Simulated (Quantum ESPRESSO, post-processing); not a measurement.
# Tuning the work function of Rh(111), part 8 of 8

Aim: how a monolayer of each of several elements shifts the work function of Rh(111).

Quantum ESPRESSO 7.5; plane-wave DFT, PBE, GBRV ultrasoft pseudopotentials.

So far. Step 11 (Projections on atomic orbitals, N overlayer): The atomic orbitals miss 0.1 % of the occupied states; for empty states the projections can miss much more. Step 12 (Relaxing the ions, O overlayer): The relaxation lowers the energy by 49 meV an atom. On the free atoms the largest force ends at 0.007 eV/Å.

### 13. Ground state, O overlayer

File O.esm.in:

```
&control
  prefix = 'O.esm'
  outdir = './out'
  pseudo_dir = './pseudo'
  calculation = 'scf'
  tprnfor = .true.
/
&system
  ibrav = 0
  nat = 6
  ntyp = 2
  ecutwfc = 40
  ecutrho = 200
  occupations = 'smearing'
  smearing = 'mv'
  degauss = 0.02
  assume_isolated = 'esm'
  esm_bc = 'bc1'
/
&electrons
  conv_thr = 1e-07
  mixing_beta = 0.4
  electron_maxstep = 120
  mixing_mode = 'local-TF'
/
ATOMIC_SPECIES
  Rh  102.9055  rh_pbe_v1.4.uspp.F.UPF
  O   15.9990  o_pbe_v1.2.uspp.F.UPF
CELL_PARAMETERS angstrom
  2.68700576850888 0.00000000000000 0.00000000000000
  1.34350288425444 2.32701525564402 0.00000000000000
  0.00000000000000 0.00000000000000 27.77572409168231
ATOMIC_POSITIONS crystal
  Rh  0.666666666700 0.666666666700 -0.182021161900
  Rh  0.000000000000 0.000000000000 -0.103033805300
  Rh  0.333333333300 0.333333333300 -0.024046448700
  Rh  0.666666666700 0.666666666700 0.055766536400
  Rh  0.000000000000 0.000000000000 0.139390042700
  O   0.333333333300 0.333333333300 0.182021161900
K_POINTS automatic
  12 12 1 0 0 0
```

Launch:

```
$ OMP_NUM_THREADS=1 mpirun -n 4 pw.x -nk 4 -in O.esm.in > O.esm.out
```

The log of the run:

```text
[banner, memory and clock lines left out]
Program PWSCF v.7.5 starts
[citation notice left out]

[...]
Message from routine setup:
[...]
bravais-lattice index     =            0
     lattice parameter (alat)  =       5.0777  a.u.
     unit-cell volume          =    1172.0060 (a.u.)^3
     number of atoms/cell      =            6
     number of atomic types    =            2
     number of electrons       =        81.00
     number of Kohn-Sham states=           49
     kinetic-energy cutoff     =      40.0000  Ry
     charge density cutoff     =     200.0000  Ry
     scf convergence threshold =      1.0E-07
     mixing beta               =       0.4000
     number of iterations used =            8  local-TF  mixing
     Exchange-correlation= SLA  PW   PBE  PBE
                           (   1   4   3   4   0   0   0)

     Effective Screening Medium Method
     Boundary Conditions: Vacuum-Slab-Vacuum
     total charge in unit cell        =   0.0000
     grid points for fit at edges     =        4

[...]
PseudoPot. # 1 for Rh read from file:
     ./pseudo/rh_pbe_v1.4.uspp.F.UPF
     Pseudo is Ultrasoft + core correction, Zval = 15.0
     Generated by new atomic code, or converted to UPF format
     Using radial grid of  969 points,  7 beta functions with:
                l(1) =   0
                l(2) =   0
                l(3) =   1
                l(4) =   1
                l(5) =   2
                l(6) =   2
                l(7) =   2
     Q(r) pseudized with  8 coefficients,  rinner =    1.200   1.200   1.200
                                                       1.200   1.200

     PseudoPot. # 2 for O  read from file:
     ./pseudo/o_pbe_v1.2.uspp.F.UPF
     Pseudo is Ultrasoft + core correction, Zval =  6.0
     Generated by new atomic code, or converted to UPF format
     Using radial grid of  737 points,  5 beta functions with:
                l(1) =   0
                l(2) =   0
                l(3) =   1
                l(4) =   1
                l(5) =   2
     Q(r) pseudized with  8 coefficients,  rinner =    0.900   0.900   0.900
                                                       0.900   0.900

     atomic species   valence    mass     pseudopotential
     Rh               15.00   102.90550     Rh( 1.00)
     O                 6.00    15.99900     O ( 1.00)

      6 Sym. Ops. (no inversion) found

[...]
number of k points=    19  Marzari-Vanderbilt smearing, width (Ry)=  0.0200
[...]
Dense  grid:    56109 G-vectors     FFT dimensions: (  24,  24, 240)

     Smooth grid:    39961 G-vectors     FFT dimensions: (  24,  24, 216)

     Initial potential from superposition of free atoms

     starting charge      78.4995, renormalised to      81.0000

     negative rho (up, down):  3.003E-01 0.000E+00
     Starting wfcs are   64 randomized atomic wfcs

     per-process dynamical memory:    72.5 Mb

     Self-consistent Calculation

     iteration #  1     ecut=    40.00 Ry     beta= 0.40
     Davidson diagonalization with overlap
     c_bands:  2 eigenvalues not converged
     c_bands:  2 eigenvalues not converged
     c_bands:  3 eigenvalues not converged
     c_bands:  1 eigenvalues not converged
     ethr =  1.00E-02,  avg # of iterations = 17.6

     negative rho (up, down):  4.211E-01 0.000E+00

     total energy              =    -857.37473131 Ry
     estimated scf accuracy    <    1000.48732831 Ry

     iteration #  2     ecut=    40.00 Ry     beta= 0.40
[...]
c_bands:  2 eigenvalues not converged
     c_bands:  4 eigenvalues not converged
     c_bands:  1 eigenvalues not converged
[...]
negative rho (up, down):  3.832E-01 0.000E+00

[...]
total energy              =    -871.86871116 Ry
     estimated scf accuracy    <     347.94519909 Ry

     iteration #  3     ecut=    40.00 Ry     beta= 0.40
[...]
c_bands:  3 eigenvalues not converged
     c_bands:  4 eigenvalues not converged
     c_bands:  1 eigenvalues not converged
[...]
negative rho (up, down):  4.002E-01 0.000E+00

[...]
total energy              =    -891.49715487 Ry
     estimated scf accuracy    <     217.22803818 Ry

     iteration #  4     ecut=    40.00 Ry     beta= 0.40
[...]
negative rho (up, down):  4.391E-01 0.000E+00

[...]
total energy              =    -889.93220336 Ry
     estimated scf accuracy    <     191.67610691 Ry

     iteration #  5     ecut=    40.00 Ry     beta= 0.40
[...]
negative rho (up, down):  4.154E-01 0.000E+00

[...]
total energy              =    -889.70203606 Ry
     estimated scf accuracy    <      83.56629705 Ry

     iteration #  6     ecut=    40.00 Ry     beta= 0.40
[...]
negative rho (up, down):  3.832E-01 0.000E+00

[...]
total energy              =    -888.12078787 Ry
     estimated scf accuracy    <      81.80727441 Ry

[...]
iteration # 55     ecut=    40.00 Ry     beta= 0.40
[...]
negative rho (up, down):  3.085E-01 0.000E+00

[...]
total energy              =    -888.12278900 Ry
     estimated scf accuracy    <       0.00000065 Ry

     iteration # 56     ecut=    40.00 Ry     beta= 0.40
[...]
negative rho (up, down):  3.085E-01 0.000E+00

[...]
total energy              =    -888.12277334 Ry
     estimated scf accuracy    <       0.00000041 Ry

     iteration # 57     ecut=    40.00 Ry     beta= 0.40
[...]
negative rho (up, down):  3.085E-01 0.000E+00

[...]
total energy              =    -888.12276523 Ry
     estimated scf accuracy    <       0.00000011 Ry

     iteration # 58     ecut=    40.00 Ry     beta= 0.40
[...]
negative rho (up, down):  3.085E-01 0.000E+00

[...]
End of self-consistent calculation

          k = 0.0000 0.0000 0.0000 (  4977 PWs)   bands (ev):

   -53.4706 -53.0775 -53.0775 -52.8122 -52.4903 -52.2759 -52.2759 -52.2153
   -52.2153 -52.1552 -52.0070 -52.0070 -51.9260 -51.8518 -51.8518 -26.0377
   -13.5855 -13.2549 -12.3098 -11.7956 -11.6634 -11.6634 -11.4650  -9.4174
    -8.9659  -8.8076  -8.8076  -8.6776  -8.6776  -8.5853  -8.5606  -8.5606
    -8.2189  -8.2189  -7.9507  -7.9507  -7.6727  -6.9135  -6.7908  -6.7908
    -6.5848  -6.5848  -6.0053  -6.0053  -5.4258  -5.4258  -5.0779  -4.8139
    -4.8139

          k = 0.0000 0.0962 0.0000 (  4925 PWs)   bands (ev):

   -53.4633 -53.1195 -53.0871 -52.8008 -52.4926 -52.3098 -52.2864 -52.2585
   -52.2235 -52.1492 -52.0438 -52.0158 -51.9234 -51.8882 -51.8607 -25.9851
   -13.3932 -13.0391 -12.1656 -11.8118 -11.5970 -11.5822 -11.2433  -9.4740
    -9.1069  -8.9842  -8.8788  -8.6578  -8.6362  -8.5517  -8.5406  -8.4357
    -8.3258  -8.0681  -7.9813  -7.9190  -7.8014  -7.3841  -6.9306  -6.9205
    -6.5372  -6.5031  -6.2602  -5.9860  -5.4077  -5.3778  -4.7526  -4.7374
    -3.8502

[...]
the Fermi energy is    -5.7958 ev

!    total energy              =    -888.12277919 Ry
     estimated scf accuracy    <       0.00000007 Ry
     smearing contrib. (-TS)   =       0.00129051 Ry
     internal energy E=F+TS    =    -888.12406970 Ry

     The total energy is F=E-TS. E is the sum of the following terms:
     one-electron contribution =   27245.80590386 Ry
     hartree contribution      =  -13628.62279105 Ry
     xc contribution           =    -156.93269467 Ry
     ewald contribution        =  -14348.37448785 Ry

     convergence has been achieved in  58 iterations

     negative rho (up, down):  3.085E-01 0.000E+00

     Forces acting on atoms (cartesian axes, Ry/au):

     atom    1 type  1   force =     0.00000000    0.00000000    0.00458137
     atom    2 type  1   force =     0.00000000    0.00000000   -0.00826275
     atom    3 type  1   force =     0.00000000    0.00000000    0.00387149
     atom    4 type  1   force =     0.00000000    0.00000000   -0.00010841
     atom    5 type  1   force =     0.00000000    0.00000000    0.00012044
     atom    6 type  2   force =     0.00000000    0.00000000   -0.00009767

     Total force =     0.010212     Total SCF correction =     0.001951
     SCF correction compared to forces is large: reduce conv_thr to get better values

[...]
```

Elapsed: 3.2 min, on 4 MPI ranks of Arm Neoverse V1, shared host; peak memory 0.72 GiB.

This step gave:

| Property | Result |
| --- | --- |
| free energy | -12083.5260 eV |
| Fermi energy | -5.796 eV |
| vacuum line at the lower end of the cell, over the Fermi level | 5.171 eV |
| vacuum line at the upper end of the cell, over the Fermi level | 6.421 eV |

The potential energy, planar mean oscillates, so the rows of the table below give means over windows of 2.2 Å about each position, cut where the curve ends. Its maxima inside the range that stand out by 2 % of the span (Å: eV): -3.9: -0.622, -1.7: -0.825, 0.5: -0.571, 2.7: 0.168, 4.6: -10.2. Its minima: -5.1: -18.9, -2.9: -19.1, -0.7: -19.1, 1.5: -19.0, 3.9: -19.9, 5.0: -11.3.

Electrostatic potential energy of an electron; zero at the Fermi level. Table of potential energy, planar mean by z; means over each step:

```
 z (Å)  potential energy, planar mean (eV)
-12.79                                5.17
-10.59                                5.17
 -8.39                                5.14
 -6.19                               -2.19
 -3.99                               -9.83
 -1.79                               -10.0
  0.41                               -9.69
  2.61                               -8.89
  4.81                               -9.48
  7.01                                6.27
  9.21                                6.42
 11.41                                6.42
 13.61                                6.42
```

The covered face stands at 6.42 eV against 5.17 eV when clean.

Inside the slab this potential holds the local part of the pseudopotentials, which can be repulsive at the nuclei; only its value in the vacuum has a meaning of its own.

### 14. Projected density of states, O overlayer

File O.pdos.in:

```
&projwfc
  prefix = 'O.esm'
  outdir = './out'
  filpdos = 'O.pdos'
  Emin = -13.796
  Emax = -1.796
  DeltaE = 0.1
  ngauss = 0
  degauss = 0.01
/
```

Launch:

```
$ OMP_NUM_THREADS=1 mpirun -n 4 projwfc.x -in O.pdos.in > O.pdos.out
```

The log of the run:

```text
[banner, memory and clock lines left out]
Program PROJWFC v.7.5 starts

          URL

     ./out/O.esm.save/

     IMPORTANT: XC functional enforced from input :
     Exchange-correlation= PBE
                           (   1   4   3   4   0   0   0)
     Any further DFT definition will be discarded
     Please, verify this is what you really want

     negative rho (up, down):  3.085E-01 0.000E+00

     Gaussian broadening (read from input): ngauss,degauss=   0    0.010000

     Calling projwave ....
     one sub-group per band group will be used

     linear algebra parallelized on   4 procs

  Problem Sizes
  natomwfc =           64
  nx       =           32
  nbnd     =           49
  nkstot   =           19
  npwx     =         1329
  nkb      =          128

     Atomic states used for projection
     (read from pseudopotential files):

     state #   1: atom   1 (Rh ), wfc  1 (l=1 m= 1)
     state #   2: atom   1 (Rh ), wfc  1 (l=1 m= 2)
     state #   3: atom   1 (Rh ), wfc  1 (l=1 m= 3)
     state #   4: atom   1 (Rh ), wfc  2 (l=2 m= 1)
     state #   5: atom   1 (Rh ), wfc  2 (l=2 m= 2)
     state #   6: atom   1 (Rh ), wfc  2 (l=2 m= 3)
     state #   7: atom   1 (Rh ), wfc  2 (l=2 m= 4)
     state #   8: atom   1 (Rh ), wfc  2 (l=2 m= 5)
     state #   9: atom   1 (Rh ), wfc  3 (l=0 m= 1)
     state #  10: atom   1 (Rh ), wfc  4 (l=1 m= 1)
     state #  11: atom   1 (Rh ), wfc  4 (l=1 m= 2)
     state #  12: atom   1 (Rh ), wfc  4 (l=1 m= 3)
     state #  13: atom   2 (Rh ), wfc  1 (l=1 m= 1)
     state #  14: atom   2 (Rh ), wfc  1 (l=1 m= 2)
     state #  15: atom   2 (Rh ), wfc  1 (l=1 m= 3)
     state #  16: atom   2 (Rh ), wfc  2 (l=2 m= 1)
     state #  17: atom   2 (Rh ), wfc  2 (l=2 m= 2)
     state #  18: atom   2 (Rh ), wfc  2 (l=2 m= 3)
     state #  19: atom   2 (Rh ), wfc  2 (l=2 m= 4)
     state #  20: atom   2 (Rh ), wfc  2 (l=2 m= 5)
     state #  21: atom   2 (Rh ), wfc  3 (l=0 m= 1)
     state #  22: atom   2 (Rh ), wfc  4 (l=1 m= 1)
     state #  23: atom   2 (Rh ), wfc  4 (l=1 m= 2)
     state #  24: atom   2 (Rh ), wfc  4 (l=1 m= 3)
     state #  25: atom   3 (Rh ), wfc  1 (l=1 m= 1)
     state #  26: atom   3 (Rh ), wfc  1 (l=1 m= 2)
     state #  27: atom   3 (Rh ), wfc  1 (l=1 m= 3)
     state #  28: atom   3 (Rh ), wfc  2 (l=2 m= 1)
     state #  29: atom   3 (Rh ), wfc  2 (l=2 m= 2)
     state #  30: atom   3 (Rh ), wfc  2 (l=2 m= 3)
     state #  31: atom   3 (Rh ), wfc  2 (l=2 m= 4)
     state #  32: atom   3 (Rh ), wfc  2 (l=2 m= 5)
     state #  33: atom   3 (Rh ), wfc  3 (l=0 m= 1)
     state #  34: atom   3 (Rh ), wfc  4 (l=1 m= 1)
     state #  35: atom   3 (Rh ), wfc  4 (l=1 m= 2)
     state #  36: atom   3 (Rh ), wfc  4 (l=1 m= 3)
     state #  37: atom   4 (Rh ), wfc  1 (l=1 m= 1)
     state #  38: atom   4 (Rh ), wfc  1 (l=1 m= 2)
     state #  39: atom   4 (Rh ), wfc  1 (l=1 m= 3)
     state #  40: atom   4 (Rh ), wfc  2 (l=2 m= 1)
     state #  41: atom   4 (Rh ), wfc  2 (l=2 m= 2)
     state #  42: atom   4 (Rh ), wfc  2 (l=2 m= 3)
     state #  43: atom   4 (Rh ), wfc  2 (l=2 m= 4)
     state #  44: atom   4 (Rh ), wfc  2 (l=2 m= 5)
     state #  45: atom   4 (Rh ), wfc  3 (l=0 m= 1)
     state #  46: atom   4 (Rh ), wfc  4 (l=1 m= 1)
     state #  47: atom   4 (Rh ), wfc  4 (l=1 m= 2)
     state #  48: atom   4 (Rh ), wfc  4 (l=1 m= 3)
     state #  49: atom   5 (Rh ), wfc  1 (l=1 m= 1)
     state #  50: atom   5 (Rh ), wfc  1 (l=1 m= 2)
     state #  51: atom   5 (Rh ), wfc  1 (l=1 m= 3)
     state #  52: atom   5 (Rh ), wfc  2 (l=2 m= 1)
     state #  53: atom   5 (Rh ), wfc  2 (l=2 m= 2)
     state #  54: atom   5 (Rh ), wfc  2 (l=2 m= 3)
     state #  55: atom   5 (Rh ), wfc  2 (l=2 m= 4)
     state #  56: atom   5 (Rh ), wfc  2 (l=2 m= 5)
     state #  57: atom   5 (Rh ), wfc  3 (l=0 m= 1)
     state #  58: atom   5 (Rh ), wfc  4 (l=1 m= 1)
     state #  59: atom   5 (Rh ), wfc  4 (l=1 m= 2)
     state #  60: atom   5 (Rh ), wfc  4 (l=1 m= 3)
     state #  61: atom   6 (O  ), wfc  1 (l=0 m= 1)
     state #  62: atom   6 (O  ), wfc  2 (l=1 m= 1)
     state #  63: atom   6 (O  ), wfc  2 (l=1 m= 2)
     state #  64: atom   6 (O  ), wfc  2 (l=1 m= 3)

[... projections of each state ...]
Lowdin Charges:

     Atom #   1: total charge =  14.9765, s =  0.3373,
     Atom #   1: total charge =  14.9765, p =  6.7808, pz=  2.1839, px=  2.2985, py=  2.2985,
     Atom #   1: total charge =  14.9765, d =  7.8584, dz2=  1.5515, dxz=  1.6489, dyz=  1.6489, dx2-y2=  1.5046, dxy=  1.5046,
     Atom #   2: total charge =  14.9950, s =  0.2856,
     Atom #   2: total charge =  14.9950, p =  6.9351, pz=  2.3177, px=  2.3087, py=  2.3087,
     Atom #   2: total charge =  14.9950, d =  7.7742, dz2=  1.5296, dxz=  1.5679, dyz=  1.5679, dx2-y2=  1.5544, dxy=  1.5544,
     Atom #   3: total charge =  14.9828, s =  0.2828,
     Atom #   3: total charge =  14.9828, p =  6.9167, pz=  2.3078, px=  2.3044, py=  2.3044,
     Atom #   3: total charge =  14.9828, d =  7.7834, dz2=  1.4694, dxz=  1.6022, dyz=  1.6022, dx2-y2=  1.5548, dxy=  1.5548,
     Atom #   4: total charge =  15.0364, s =  0.2895,
     Atom #   4: total charge =  15.0364, p =  6.9245, pz=  2.3175, px=  2.3035, py=  2.3035,
     Atom #   4: total charge =  15.0364, d =  7.8225, dz2=  1.4888, dxz=  1.6406, dyz=  1.6406, dx2-y2=  1.5262, dxy=  1.5262,
     Atom #   5: total charge =  14.7802, s =  0.2665,
     Atom #   5: total charge =  14.7802, p =  6.9351, pz=  2.3204, px=  2.3073, py=  2.3073,
     Atom #   5: total charge =  14.7802, d =  7.5786, dz2=  1.6881, dxz=  1.3495, dyz=  1.3495, dx2-y2=  1.5958, dxy=  1.5958,
     Atom #   6: total charge =   6.1358, s =  1.6622,
     Atom #   6: total charge =   6.1358, p =  4.4736, pz=  1.5682, px=  1.4527, py=  1.4527,
     Atom #   6: total charge =   6.1358, d =  0.0000, dz2=  0.0000, dxz=  0.0000, dyz=  0.0000, dx2-y2=  0.0000, dxy=  0.0000,
     Spilling Parameter:   0.0012

Note: The following floating-point exceptions are signalling: IEEE_DIVIDE_BY_ZERO IEEE_UNDERFLOW_FLAG
Note: The following floating-point exceptions are signalling: IEEE_DIVIDE_BY_ZERO IEEE_UNDERFLOW_FLAG
Note: The following floating-point exceptions are signalling: IEEE_DIVIDE_BY_ZERO IEEE_UNDERFLOW_FLAG
Note: The following floating-point exceptions are signalling: IEEE_DIVIDE_BY_ZERO IEEE_UNDERFLOW_FLAG
```

The job ended after 1.6 s (4 MPI ranks; peak memory 0.1 GiB; 6.5 s of CPU time).

Projected DOS an atom over height of the atomic layer and energy from the Fermi level. Columns are the atomic layers from the bottom up.

Ten even steps from '0' (0.00 states/eV) to '9' (2.46 states/eV), each cell a mean:
```
112463
566521
876420
754650
754640
845630
756631
744652
967651
788852
566541
455651
444530
565740
576510
288411
145278
001166
000022
000010
000044
000034
```
Columns: height of the atomic layer (Å) from -5.06 to 5.06 (not evenly spaced); rows upwards: energy from the Fermi level (eV) from -8.00 to 1.20.

The atomic orbitals miss 0.1 % of the occupied states; for empty states the projections can miss much more.

### 15. The series side by side

Against the clean face, with Pauling's electronegativity for orientation:

```
overlayer  electronegativity  height over the top plane (Å)  change of work function (eV)
        C               2.55                           1.18                         +0.71
        N               3.04                           1.21                         +2.29
        O               3.44                           1.18                         +1.25
```

All levels:

```
level  covered face (eV)  bare face (eV)  CPU time (s)
clean              5.172           5.167         394.7
    C              5.884           5.164         599.9
    N              7.466           5.183         838.2
    O              6.421           5.171         777.8
```

### 16. A check by hand

Under N the faces differ by +2.28 eV. By the Helmholtz relation p = −Δφ A/180.95 = -0.0789 e Å a cell, or -0.38 D.

### 17. Summary of results

```json
{"work function of the clean face": "5.17 eV", "change under C": "+0.71 eV", "change under N": "+2.29 eV", "change under O": "+1.25 eV"}
```

What this shows: On a clean face of 5.17 eV the changes run from +0.71 eV (C) to +2.29 eV (N) (PBE, GBRV ultrasoft). Electronegativity alone doesn't order the changes: height, charge transfer and the push-back of the metal's own spill-out all enter the dipole. Of 4 overlayers planned, 3 are shown; the others were not run or did not converge. The bare face moves by 0.02 eV over the row; it should not move at all, so the changes above are uncertain by about as much. Full 1×1 monolayers on one site are model structures; at this coverage neighbours depolarise each other, and real layers may take other sites or reconstruct. The upper layers were relaxed under PBE at the tabulated lattice constant.

Computed beside measured:

| quantity | measured | PBE, GBRV ultrasoft, clean |
| --- | --- | --- |
| work function (clean (111) face) (eV) | 5.46 | 5.17 (-0.29 eV) |

Measured values from arxiv:1902.07811 (2019).

**Verdict.** The work function is off by -0.29 eV: fair agreement. The grades are ours: good and fair within 3 and 7 % for the work function. Other measurements of the same face can differ from the value quoted by 0.1 to 0.2 eV.

[Logs are printed without paths, hosts, clocks, repeated set-up lines and the standing remarks that a program may print on its own settings, such as how far it seeks lower states.]

[Hosts, paths, dates, database ids (printed as entryN), source tags and the programs' standing remarks are cut or masked in the printed files.]

[Maps of the electrostatic potential energy from the unnamed code leave out the sawtooth potential of an applied field or a dipole correction, so their vacuum need not be flat; planar profiles and work functions include it.]
